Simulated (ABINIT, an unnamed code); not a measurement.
# GeAs (P-1): bands and cutoff in G0W0 with ABINIT, part 2 of 2

What does each rung of G0W0 on GeAs (P-1) buy?

ABINIT 10.8.3; LDA and many-body steps on it, plane waves. Known limits of the many-body steps: not at the basis limit; no spin-orbit coupling; coarse k mesh.

So far. Step 3 (Screening, 4×1×1 mesh, 155 bands, screening to 51.7 eV): Local fields lower ε∞ by 18 %. On a Γ-centred mesh this coarse the value itself is usually too large, while a short band sum pulls it down. Step 4 (155 bands, 51.7 eV): The gap on the mesh goes from 1.80 eV to 2.59 eV, a correction of +0.79 eV.

**6. 201 bands, 98 eV**

This step: G0W0 on LDA, plane waves, norm-conserving pseudopotentials.

run.abi

```
acell 3*1.0 Angstrom
rprim 
  3.787645495100 0.000000000000 -0.000000000000
  1.887995809900 8.255330225300 -0.000000000000
  0.004395107100 2.585359064700 9.476720367000
ntypat 2
znucl 32 33
natom 12
typat 1 1 1 1 1 1 2 2 2 2 2 2
xred 
  0.260120580000 0.479682530000 0.209101050000
  0.739879420000 0.520317470000 0.790898950000
  0.368224670000 0.261565110000 0.080830180000
  0.631775330000 0.738434890000 0.919169820000
  0.931813580000 0.135015620000 0.409409910000
  0.068186420000 0.864984380000 0.590590090000
  0.662321930000 0.675741020000 0.177518430000
  0.337678070000 0.324258980000 0.822481570000
  0.960767890000 0.074929880000 0.174375210000
  0.039232110000 0.925070120000 0.825624790000
  0.346341840000 0.306570800000 0.453004340000
  0.653658160000 0.693429200000 0.546995660000
pp_dirpath "pseudos"
pseudos "Ge.upf, As.upf"
ecut 56
ngkpt 4 1 1
nshiftk 1
shiftk 0 0 0
kptopt 1
chksymbreak 0
istwfk *1
occopt 1
irdwfk 1
optdriver 4
nband 201
gwcalctyp 0
ecutsigx 56
symsigma 1
nkptgw 2
kptgw 
  0.2500000000 0.0000000000 0.0000000000
  0.0000000000 0.0000000000 0.0000000000
bdgw 
  134 137
  134 137
ecuteps 3.6
irdscr 1
ppmodel 1
indata_prefix "in"
outdata_prefix "out"
tmpdata_prefix "tmp"
```

Run with:

```console
$ OMP_NUM_THREADS=1 mpirun -n 4 abinit run.abi > log
```

Numbers of over 12 decimals in the logs are rounded to 6 here.

Output:

```text
.Version 10.8.3 of ABINIT. v10.8.2 released Aug 2026.

 Symmetries : space group P-1 (#  2); Bravais aP (primitive triclinic)
[... echo of the input left out ...]
== DATASET  1 ==================================================================
-   mpi_nproc: 4, omp_nthreads: 1 (-1 if OMP is not activated)

--- !DatasetInfo
iteration_state: {dtset: 1, }
dimensions: {natom: 12, nkpt: 3, mband: 201, nsppol: 1, nspinor: 1, nspden: 1, mpw: 40054, }
cutoff_energies: {ecut:  56.0, pawecutdg:  -1.0, }
electrons: {nelect:   2.70000000E+02, charge:   0.00000000E+00, occopt:   1.00000000E+00, tsmear:   1.00000000E-02, }

 SIGMA: Calculation of the GW corrections

 Based on a program developped by R.W. Godby, V. Olevano, G. Onida, and L. Reining.
 Incorporated in ABINIT by V. Olevano, G.-M. Rignanese, and M. Torrent.
.Using double precision arithmetic ; gwpc =  8

[... cell and pseudopotentials left out ...]
--------------------------------------------------------------------------------

 ==== K-mesh for the wavefunctions ====
 Number of points in the irreducible wedge :     3
[... list of points left out ...]
 Together with  2 symmetry operations and time-reversal symmetry
 yields     4 points in the full Brillouin Zone.

 ==== Q-mesh for screening function ====
 Number of points in the irreducible wedge :     3
[... list of points left out ...]
 Together with  2 symmetry operations and time-reversal symmetry
 yields     4 points in the full Brillouin Zone.

 vcoul_init : cutoff-mode = AUXILIARY_FUNCTION
 q-points for optical limit:   1
     1)      0.000010    0.000020    0.000030
 setmesh: FFT mesh size selected  =    50x  108x  125
          total number of points  =       675000

 Number of electrons calculated from density =  270.0000; Expected =  270.0000
[...]
number of omega for Sigma on real axis              0
 max omega for Sigma on real axis  [eV]           0.00
 zcut for avoiding poles [eV]                     0.10

 EPSILON^-1 parameters (SCR file):
 dimension of the eps^-1 matrix on file            631
 dimension of the eps^-1 matrix used               631
 number of plane-waves for wavefunctions         39945
 number of bands                                   201
 number of q-points in IBZ                           3
 number of frequencies                               2
 number of real frequencies                          1
 number of imag frequencies                          1

 matrix elements of self-energy operator (all in [eV])

 Perturbative Calculation

--- !SelfEnergy_ee
iteration_state: {dtset: 1, }
kpoint     : [   0.250,    0.000,    0.000, ]
spin       : 1
KS_gap     :    2.409
QP_gap     :    3.155
Delta_QP_KS:    0.746
data: !SigmaeeData |
     Band     E0 <VxcDFT>   SigX SigC(E0)      Z dSigC/dE  Sig(E)    E-E0       E
      134   3.596 -13.207 -14.821   2.414   0.782  -0.279 -12.582   0.625   4.221
      135   4.057 -13.389 -14.746   2.226   0.786  -0.272 -12.706   0.683   4.740
      136   6.466 -12.776  -8.343  -2.639   0.796  -0.256 -11.347   1.429   7.895
[...]
--- !SelfEnergy_ee
iteration_state: {dtset: 1, }
kpoint     : [   0.000,    0.000,    0.000, ]
spin       : 1
KS_gap     :    1.814
QP_gap     :    2.336
Delta_QP_KS:    0.522
data: !SigmaeeData |
     Band     E0 <VxcDFT>   SigX SigC(E0)      Z dSigC/dE  Sig(E)    E-E0       E
[...]
136   5.852 -12.120  -7.993  -2.527   0.800  -0.251 -10.841   1.280   7.132
      137   6.260 -12.373  -8.008  -2.683   0.800  -0.250 -11.027   1.346   7.606

== END DATASET(S) ==============================================================
================================================================================

 -outvars: echo values of variables after computation  --------
           etotal      0.0000000000E+00
            nband         201
             nkpt           3
          spgroup           2
 [... the other variables as echoed above ...]

 Calculation completed.
```

Numbers from this step:

```
G0W0 gap on the points computed              : 2.336 eV
starting gap on the mesh                     : 1.795 eV
k of the valence top                         : 0, 0, 0
k of the conduction bottom                   : 0, 0, 0
Z at the valence top                         : 0.791
Z at the conduction bottom                   : 0.8
least direct G0W0 gap on the computed points : 2.336 eV
```

Against G0W0 in ABINIT (4×1×1 mesh, 155 bands, screening to 51.7 eV, Godby-Needs plasmon pole), the gap moves by −0.250 eV.

**7. Screening, 4×1×1 mesh, 299 bands, screening to 149.7 eV**

This step: RPA screening on LDA, plane waves, norm-conserving pseudopotentials.

Edit run.abi of step 6 so:

```diff
@@ -33,17 +33,8 @@
 irdwfk 1
-optdriver 4
-nband 201
-gwcalctyp 0
-ecutsigx 56
-symsigma 1
-nkptgw 2
-kptgw 
-  0.2500000000 0.0000000000 0.0000000000
-  0.0000000000 0.0000000000 0.0000000000
-bdgw 
-  134 137
-  134 137
-ecuteps 3.6
-irdscr 1
-ppmodel 1
+optdriver 3
+nband 299
+ecuteps 5.5
+inclvkb 2
+awtr 1
+symchi 1
 indata_prefix "in"
```

Output:

```text
.Version 10.8.3 of ABINIT. v10.8.2 released Aug 2026.

 Symmetries : space group P-1 (#  2); Bravais aP (primitive triclinic)
[... echo of the input left out ...]
== DATASET  1 ==================================================================
-   mpi_nproc: 4, omp_nthreads: 1 (-1 if OMP is not activated)

--- !DatasetInfo
iteration_state: {dtset: 1, }
dimensions: {natom: 12, nkpt: 3, mband: 299, nsppol: 1, nspinor: 1, nspden: 1, mpw: 40054, }
cutoff_energies: {ecut:  56.0, pawecutdg:  -1.0, }
[...]
--------------------------------------------------------------------------------
[... chi0 elements left out ...]
 For q-point:  0.000010 0.000020 0.000030
  dielectric constant =  10.4709
  dielectric constant without local fields =  12.9477

  Average fulfillment of the sum rule on Im[epsilon] for q-point    1 :     21.49  [%]
[... wings left out ...]
  q-point number  2        q = ( 0.250000, 0.000000, 0.000000) [r.l.u.]
--------------------------------------------------------------------------------
[... chi0 elements left out ...]
  Average fulfillment of the sum rule on Im[epsilon] for q-point    2 :     22.09  [%]

 [... 1 further q-points ...]
```

Numbers from this step:

```
ε∞ with local fields, on this mesh, along the program's q direction : 10.47
the same without local fields                                       : 12.95
plasma frequency                                                    : 35.45 eV
plane waves in the screening matrix                                 : 1243
```

**8. 299 bands, 149.7 eV**

This step: G0W0 on LDA, plane waves, norm-conserving pseudopotentials.

Edit run.abi of step 7 so:

```diff
@@ -33,8 +33,17 @@
 irdwfk 1
-optdriver 3
+optdriver 4
 nband 299
+gwcalctyp 0
+ecutsigx 56
+symsigma 1
+nkptgw 2
+kptgw 
+  0.2500000000 0.0000000000 0.0000000000
+  0.0000000000 0.0000000000 0.0000000000
+bdgw 
+  134 137
+  134 137
 ecuteps 5.5
-inclvkb 2
-awtr 1
-symchi 1
+irdscr 1
+ppmodel 1
 indata_prefix "in"
```

Output:

```text
.Version 10.8.3 of ABINIT. v10.8.2 released Aug 2026.

 Symmetries : space group P-1 (#  2); Bravais aP (primitive triclinic)
[... echo of the input left out ...]
== DATASET  1 ==================================================================
-   mpi_nproc: 4, omp_nthreads: 1 (-1 if OMP is not activated)

--- !DatasetInfo
iteration_state: {dtset: 1, }
dimensions: {natom: 12, nkpt: 3, mband: 299, nsppol: 1, nspinor: 1, nspden: 1, mpw: 40054, }
cutoff_energies: {ecut:  56.0, pawecutdg:  -1.0, }
[...]
Band     E0 <VxcDFT>   SigX SigC(E0)      Z dSigC/dE  Sig(E)    E-E0       E
[...]
136   5.852 -12.120  -7.993  -3.069   0.796  -0.256 -11.278   0.842   6.695
      137   6.260 -12.373  -8.008  -3.258   0.796  -0.257 -11.492   0.881   7.141

== END DATASET(S) ==============================================================
================================================================================

 -outvars: echo values of variables after computation  --------
           etotal      0.0000000000E+00
            nband         299
             nkpt           3
          spgroup           2
 [... the other variables as echoed above ...]

 Calculation completed.
```

Numbers from this step:

* G0W0 gap on the points computed: 2.335 eV
* starting gap on the mesh: 1.795 eV
* k of the valence top: 0, 0, 0
* k of the conduction bottom: 0, 0, 0
* least direct G0W0 gap on the computed points: 2.335 eV

Against G0W0 in ABINIT (4×1×1 mesh, 201 bands, screening to 98 eV, Godby-Needs plasmon pole), the gap moves by −0.001 eV.

**9. The runs together**

```csv
run,mesh,bands,screening cutoff (eV),DFT gap (eV),gap on the mesh (eV),direct (eV),ε∞ used
"155 bands, 51.7 eV",4×1×1,155,51.7,1.795,2.586,2.586,10.35
"201 bands, 98 eV",4×1×1,201,98,1.795,2.336,2.336,10.38
"299 bands, 149.7 eV",4×1×1,299,149.7,1.795,2.335,2.335,10.47
```

**10. Summary of results**

- 155 bands, 51.7 eV: 2.586 eV
- 201 bands, 98 eV: 2.336 eV
- 299 bands, 149.7 eV: 2.335 eV
- known limits: not at the basis limit; no spin-orbit coupling; coarse k mesh

From the first rung to the last the gap moves by −0.25 eV. In the G0W0 runs levels were corrected at 2 k points alone, so a gap called «on the mesh» is the least over those, and an edge elsewhere would be missed. A denser mesh or path gives a starting gap of 0.45 eV: the GW mesh misses a band edge, so its gaps are not the fundamental one. The 4×1×1 mesh is coarse for this cell, which bears on the long-range parts of exchange and screening. The many-body steps are scalar-relativistic: spin-orbit coupling is not in them.

[Paths, hosts, dates, memory and timing lines, banners, echoed tables and standing remarks are left out of the program output.]

[Logs are printed without paths, hosts, clocks, repeated set-up lines and the standing remarks that a program may print on its own settings, such as how far it seeks lower states.]

[Runs of the session that timed out or met a known fault of the program may be left out.]

[Hosts, paths, dates, database ids (printed as entryN), source tags and the programs' standing remarks are cut or masked in the printed files.]

[G0W0 gaps are taken among the corrected bands and points alone; a level outside them can change the order at an edge.]

[Where the unnamed code stands beside ABINIT at settings called matched, ABINIT's density can come from a denser mesh and the files from another edition; pairs whose starting gaps differed by over 0.03 eV were left out, so agreement reads better than it is.]
